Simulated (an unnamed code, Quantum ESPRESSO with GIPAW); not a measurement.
# Reading a 11B spectrum of BPO4

A crystal of composition BPO4 (one database entry, not always the ambient form) has the 11B spectrum and parameters below, calculated by GIPAW (PBEsol; quadrupolar values from a field gradient by the unnamed code; shifts against BF3.Et2O, scatter of the reference line 2 ppm; spans on the shift scale).

Simulated spectrum, 11B fast MAS, 23.5 T (321.1 MHz), central transition to second order, lines broadened by 0.5 ppm; rigid lattice, with dipolar and J couplings and satellite transitions left out: a single narrow line at -4.2 ppm.

```
line  δ_iso (ppm)  relative area  span (ppm)   skew  |C_Q| (MHz)   η_Q
   A         -4.2              1         1.9  -0.54         0.11  0.76
```

What coordination and symmetry does each B site have?

A: η_Q above zero rules out an axis of order three or more.  The structure behind these values (space group P3_121; other structures could give like values):

```
line  surroundings  neighbours     bonds (Å)  site symmetry
   A           BO4           4  1.46 to 1.46              2
```

Wall times in the study that this comes from, which may hold more runs than are used here (PBEsol, BPO4, 18 atoms), on shared hosts:

| program | run | k-mesh | cutoff | hardware | wall time |
| --- | --- | --- | --- | --- | --- |
| unnamed code | SCF and fields at the nuclei | 5×5×2 | 420 eV | 8 threads of Arm Neoverse V2 | 1.9 s |

Each time is that of one step. Some steps read the files of earlier runs, which need not all be listed here.

[Banner, clock, file and message-heading lines were taken out of the pw.x and gipaw.x logs.]

[Logs are printed without paths, hosts, clocks, repeated set-up lines and the standing remarks that a program may print on its own settings, such as how far it seeks lower states.]

[Hosts, paths, dates, database ids (printed as entryN), source tags and the programs' standing remarks are cut or masked in the printed files.]

[This study's Quantum ESPRESSO runs used a patched development version (8.0dev).]
